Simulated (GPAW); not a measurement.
An input for GPAW 26.7.0 (ZnSe (Stilleite)):

```python
import json
import numpy as np
from gpaw.mpi import world
from gpaw import GPAW

calc = GPAW('gs.gpw').fixed_density(kpts={'size': (8, 8, 8), 'gamma': True},
    nbands=70,
    convergence={'bands': 60},
    txt='nscf.txt')
calc.write('full.gpw', mode='all')
res = {}
kpts = calc.get_ibz_k_points()
res['kpts'] = kpts
res['eigenvalues'] = [calc.get_eigenvalues(kpt=k) for k in range(len(kpts))]
res['n_electrons'] = calc.get_number_of_electrons()

if world.rank == 0:
    with open('result.json', 'w') as f:
        json.dump(res, f, default=lambda x: x.tolist())
```

```sh
mpirun -n 4 gpaw python run.py
```

The stored states that it reads are on a 8×8×8 mesh. Symmetry: F-43m, No. 216, cubic system. Conventional cell: a = 5.668 Å, b = 5.668 Å, c = 5.668 Å, α = 90.00°, β = 90.00°, γ = 90.00°. Nearest to Zn lie 4 Se at 2.45 Å. Se has 4 Zn at 2.45 Å nearest. Farther neighbours and most contacts between anions are not listed.

Q: How long will it take on 4 MPI ranks of Arm Neoverse V1, shared host, and how much memory?

It took 25 s; on shared hardware allow 12 s to 50 s. Peak host memory was 0.74 GiB.

[Paths, hosts, dates, memory and timing lines, banners, echoed tables and standing remarks are left out of the program output.]

[Logs are printed without paths, hosts, clocks, repeated set-up lines and the standing remarks that a program may print on its own settings, such as how far it seeks lower states.]

[Runs of the session that timed out or met a known fault of the program may be left out.]

[Hosts, paths, dates, database ids (printed as entryN), source tags and the programs' standing remarks are cut or masked in the printed files.]
